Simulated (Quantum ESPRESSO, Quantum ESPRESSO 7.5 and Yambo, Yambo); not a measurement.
# Quasiparticle gap of WSeS (2H monolayer (Janus)) in Yambo

Wanted: ground state, empty states, screening and self-energy for WSeS (2H monolayer (Janus)).

Main program and level: Quantum ESPRESSO 7.5 and Yambo 5.3.0; PBE and many-body steps on it, plane waves.

**Experimental background.**

- Gap 1.84 eV: optical gap, neutral exciton emission from PL; photoluminescence; 300 K; monolayer (non-encapsulated monolayer on SiO2/Si) (“The Defects Genome of 2D Janus Transition Metal Dichalcogenides”, 2024, arxiv:2403.06165).

Most raw output is cut from this account.

## 1. Starting point

The cell holds 3 atoms: 1 W, 1 S and 1 Se. Cell: a = 3.253 Å, b = 3.253 Å, c = 16.000 Å, α = 90.0°, β = 90.0°, γ = 120.0°. Vacuum lies along c.

The structure was relaxed with PBE. The runs that relaxed it are not among those shown. Spin-orbit coupling is left out unless a step names it.

## 2. Ground state

This step: Quantum ESPRESSO 7.5; DFT, PBE, plane waves, norm-conserving pseudopotentials.

The ground-state density comes first.

File pw.in:

```
&control
  calculation = 'scf'
  prefix = 'x'
  outdir = 'o'
  pseudo_dir = 'pseudo'
/
&system
  ibrav = 0
  nat = 3
  ntyp = 3
  ecutwfc = 104.0
  nbnd = 27
  force_symmorphic = .true.
/
&electrons
  conv_thr = 1e-10
  electron_maxstep = 80
  mixing_beta = 0.5
/
ATOMIC_SPECIES
  W 183.84 W.upf
  S 32.06 S.upf
  Se 78.971 Se.upf
CELL_PARAMETERS angstrom
  3.2527569928 -0.0000000002 0.0000000000
  -1.6263784962 2.8169701882 0.0000000000
  0.0000000000 0.0000000000 16.0000000000
ATOMIC_POSITIONS crystal
  W 0.3333333333 0.6666666667 0.5036943761
  S 0.6666666667 0.3333333333 0.5997470184
  Se 0.6666666667 0.3333333333 0.3965586055
K_POINTS automatic
  12 12 1 0 0 0
```

Run with:

```console
$ OMP_NUM_THREADS=1 mpirun -n 4 pw.x -nk 4 -in pw.in > pw.out
```

Wall time 37 s (4 MPI ranks of Arm Neoverse V2, shared host); peak memory 0.8 GiB.

Numbers from this step:

| Item | Value |
| --- | --- |
| total energy | -11571.0337 eV |
| gap | 1.695 eV |
| k of the valence top | 0.3333, 0.3333, 0 |
| k of the conduction bottom | 0.3333, 0.3333, 0 |
| least direct gap | 1.695 eV |

The gap is direct, at (0.333, 0.333, 0.000).

## 3. Bands along the symmetry lines

The cheap functional maps the bands first; the places of the edges decide which points the dearer methods must see.

File pw.in:

```
&control
  calculation = 'bands'
  prefix = 'x'
  outdir = 'o'
  pseudo_dir = 'pseudo'
/
&system
  ibrav = 0
  nat = 3
  ntyp = 3
  ecutwfc = 104.0
  nbnd = 28
  force_symmorphic = .true.
/
&electrons
  conv_thr = 1e-9
  electron_maxstep = 80
  diago_full_acc = .true.
  diago_thr_init = 5e-6
/
ATOMIC_SPECIES
  W 183.84 W.upf
  S 32.06 S.upf
  Se 78.971 Se.upf
CELL_PARAMETERS angstrom
  3.2527569928 -0.0000000002 0.0000000000
  -1.6263784962 2.8169701882 0.0000000000
  0.0000000000 0.0000000000 16.0000000000
ATOMIC_POSITIONS crystal
  W 0.3333333333 0.6666666667 0.5036943761
  S 0.6666666667 0.3333333333 0.5997470184
  Se 0.6666666667 0.3333333333 0.3965586055
K_POINTS crystal
  25
  0.00000000 0.00000000 0.00000000 1
  0.06250000 0.00000000 0.00000000 1
  0.12500000 0.00000000 0.00000000 1
  0.18750000 0.00000000 0.00000000 1
  0.25000000 0.00000000 0.00000000 1
  0.31250000 0.00000000 0.00000000 1
  0.37500000 0.00000000 0.00000000 1
  0.43750000 0.00000000 0.00000000 1
  0.50000000 0.00000000 0.00000000 1
  0.47916667 0.04166667 0.00000000 1
  0.45833333 0.08333333 0.00000000 1
  0.43750000 0.12500000 0.00000000 1
  0.41666666 0.16666666 0.00000000 1
  0.39583333 0.20833333 0.00000000 1
  0.37500000 0.25000000 0.00000000 1
  0.35416666 0.29166666 0.00000000 1
  0.33333333 0.33333333 0.00000000 1
  0.29166666 0.29166666 0.00000000 1
  0.25000000 0.25000000 0.00000000 1
  0.20833333 0.20833333 0.00000000 1
  0.16666666 0.16666666 0.00000000 1
  0.12500000 0.12500000 0.00000000 1
  0.08333333 0.08333333 0.00000000 1
  0.04166667 0.04166667 0.00000000 1
  0.00000000 0.00000000 0.00000000 1
```

It took 14 s on 4 MPI ranks; peak memory 0.56 GiB.

Numbers from this step:

* gap: 1.695 eV
* k of the valence top: 0.3333, 0.3333, 0
* k of the conduction bottom: 0.3333, 0.3333, 0
* least direct gap: 1.695 eV

The gap is 1.695 eV, as in the run before at this level.

Electronic bands along the path, in eV, zero at the top of the highest filled band:

| point | band 19 | band 20 | band 21 | band 22 | band 23 | band 24 | band 25 | band 26 |
| --- | --- | --- | --- | --- | --- | --- | --- | --- |
| Γ | -2.21 | -1.27 | -1.27 | -0.07 | 2.90 | 2.90 | 3.13 | 3.13 |
| halfway | -2.59 | -1.71 | -1.61 | -0.79 | 2.06 | 2.48 | 3.05 | 4.00 |
| M | -3.19 | -2.12 | -1.03 | -0.90 | 2.61 | 2.95 | 3.82 | 4.53 |
| halfway | -3.34 | -2.70 | -2.12 | -0.36 | 2.31 | 3.23 | 3.63 | 4.44 |
| K | -3.78 | -3.24 | -2.32 | 0.00 | 1.70 | 3.10 | 3.74 | 5.17 |
| halfway | -3.27 | -2.07 | -1.42 | -0.70 | 1.82 | 2.57 | 2.89 | 4.35 |
| Γ | -2.21 | -1.27 | -1.27 | -0.07 | 2.90 | 2.90 | 3.13 | 3.13 |

## 4. Empty states on the mesh, 6×6×1 mesh, 90 bands

The sums over transitions need many empty states on a uniform mesh; this step solves for them.

File pw.in:

```
&control
  calculation = 'nscf'
  prefix = 'x'
  outdir = 'o'
  pseudo_dir = 'pseudo'
/
&system
  ibrav = 0
  nat = 3
  ntyp = 3
  ecutwfc = 104.0
  nbnd = 90
  force_symmorphic = .true.
/
&electrons
  conv_thr = 1e-9
  electron_maxstep = 80
  diago_full_acc = .true.
  diago_thr_init = 5e-6
/
ATOMIC_SPECIES
  W 183.84 W.upf
  S 32.06 S.upf
  Se 78.971 Se.upf
CELL_PARAMETERS angstrom
  3.2527569928 -0.0000000002 0.0000000000
  -1.6263784962 2.8169701882 0.0000000000
  0.0000000000 0.0000000000 16.0000000000
ATOMIC_POSITIONS crystal
  W 0.3333333333 0.6666666667 0.5036943761
  S 0.6666666667 0.3333333333 0.5997470184
  Se 0.6666666667 0.3333333333 0.3965586055
K_POINTS automatic
  6 6 1 0 0 0
```

Run time: 24 s. Hardware: 4 MPI ranks; peak memory 0.93 GiB.

Numbers from this step:

```
gap                                                           : 1.695 eV
k of the valence top                                          : 0.3333, 0.3333, 0
k of the conduction bottom                                    : 0.3333, 0.3333, 0
least direct gap                                              : 1.695 eV
k points computed                                             : 7
lowest point of the top converged band, above the valence top : 31.41 eV
```

On this mesh the gap is 1.695 eV.

## 5. Conversion and set-up

This step: Yambo 5.3.0; conversion and set-up on PBE, plane waves, norm-conserving pseudopotentials.

The states are converted to the many-body program's format and the q mesh is built.

Run with:

```console
$ (cd o/x.save; p2y > p2y.log; mv SAVE ../..); yambo > setup.log
```

## 6. Screening and self-energy, 6×6×1 mesh, 90 bands, screening to 108.8 eV

G0W0 replaces the xc potential by the self-energy, built once from these orbitals. Only a window of levels is corrected, while the sums run over the empty bands that the input names.

This step: G0W0 on PBE, plane waves, norm-conserving pseudopotentials.

File gw1.in:

```
HF_and_locXC
gw0
dyson
ppa
em1d
rim_cut
rim_w
RandQpts= 3000000
RandGvec= 100 RL
CUTGeo= "slab z"
RandGvecW= 9 RL
EXXRLvcs= 104 Ry
VXCRLvcs= 416 Ry
Chimod= "HARTREE"
% BndsRnXp
 1 | 90 |
%
NGsBlkXp= 8 Ry
% LongDrXp
 1 | 1 | 0 |
%
% GbndRnge
 1 | 90 |
%
DysSolver= "n"
ExtendOut
PPAPntXp= 27.21138 eV
% QPkrange
 7 | 7 | 21 | 24 |
 1 | 1 | 21 | 24 |
%
```

Run with:

```console
$ OMP_NUM_THREADS=2 mpirun -n 2 yambo -F gw1.in -J gw1 -C gw1 > gw1.log
```

This step gave:

```yaml
g0w0_gap_on_the_points_computed: 2.668 eV
starting_gap_on_the_mesh: 1.695 eV
k_of_the_valence_top: 0.3333, 0.3333, 0
k_of_the_conduction_bottom: 0.3333, 0.3333, 0
least_direct_g0w0_gap_on_the_computed_points: 2.668 eV
z_at_the_valence_top: 0.7540
z_at_the_conduction_bottom: 0.7509
```

The gap on the mesh goes from 1.70 eV to 2.67 eV, a correction of +0.97 eV.

Limits: finite bands, cutoff and mesh; no spin-orbit coupling. v1 is the top filled band, c1 the lowest empty one. The levels before and after the correction (eV, zero at the valence-band top of each column):

|  | conduction bottom | valence top |
| --- | --- | --- |
| Kohn-Sham | 1.70 | 0.00 |
| G0W0 | 2.67 | 0.00 |

|  | level | energy (eV) |
| --- | --- | --- |
| Kohn-Sham | (0.333 0.333 0) v2 | -2.315 |
| Kohn-Sham | (0.333 0.333 0) v1 | 0.000 |
| Kohn-Sham | (0.333 0.333 0) c1 | 1.695 |
| Kohn-Sham | (0.333 0.333 0) c2 | 3.098 |
| G0W0 | (0.333 0.333 0) v2 | -2.829 |
| G0W0 | (0.333 0.333 0) v1 | 0.000 |
| G0W0 | (0.333 0.333 0) c1 | 2.668 |
| G0W0 | (0.333 0.333 0) c2 | 3.983 |

## 7. Where the time went

Times are wall times on the hardware named with each run, good to a factor of about two.

| step | time | memory (GiB) |
| --- | --- | --- |
| ground state | 37 s | 0.8 |
| bands along the symmetry lines | 14 s | 0.56 |
| empty states on the mesh | 24 s | 0.93 |

## 8. Outcome

```
PBE gap              : 1.70 eV, direct
G0W0 gap on the mesh : 2.67 eV
GW settings          : 6×6×1 mesh, 90 bands, screening to 108.8 eV, Godby-Needs plasmon pole
known limits         : not at the basis limit; no spin-orbit coupling
```

What this shows: G0W0 moves the gap on the mesh from 1.70 eV to 2.67 eV (+0.97 eV), with Z of 0.75 and 0.75 at the edges. Only 2 of the mesh's irreducible points were corrected, so a valley elsewhere could overtake. The dearest step here is «screening and self-energy». Against experiment, by G0W0@PBE: the direct gap of 2.67 eV lies +0.83 eV from the measured 1.84 eV (exciton, 300 K, 2024). An exciton line or allowed optical edge lies below the quasiparticle gap by the binding energy; a forbidden edge can push the onset above it. The computed sheet is free-standing; a substrate or cover screens it further and lowers both gap and binding, while the exciton line moves little. The calculation has static nuclei and no excitons; a measured gap holds zero-point and thermal motion, which mostly lowers it. A miss this large is more than these effects usually give: the weak screening of a free sheet binds excitons tightly, and optical edges lie far under the quasiparticle gap. With atoms this heavy the missing spin-orbit coupling can matter too. Bands and cutoff are finite, so the gap is not at the basis limit. The miss can reach some tenths of an eV and take either sign; the mesh is an error of its own. In the G0W0 run levels were corrected at 2 k points alone, so a gap called «on the mesh» is the least over those, and an edge elsewhere would be missed.

[Paths, hosts, dates, memory and timing lines, banners, echoed tables and standing remarks are left out of the program output.]

[Logs are printed without paths, hosts, clocks, repeated set-up lines and the standing remarks that a program may print on its own settings, such as how far it seeks lower states.]

[Runs of the session that timed out or met a known fault of the program may be left out.]

[Hosts, paths, dates, database ids (printed as entryN), source tags and the programs' standing remarks are cut or masked in the printed files.]
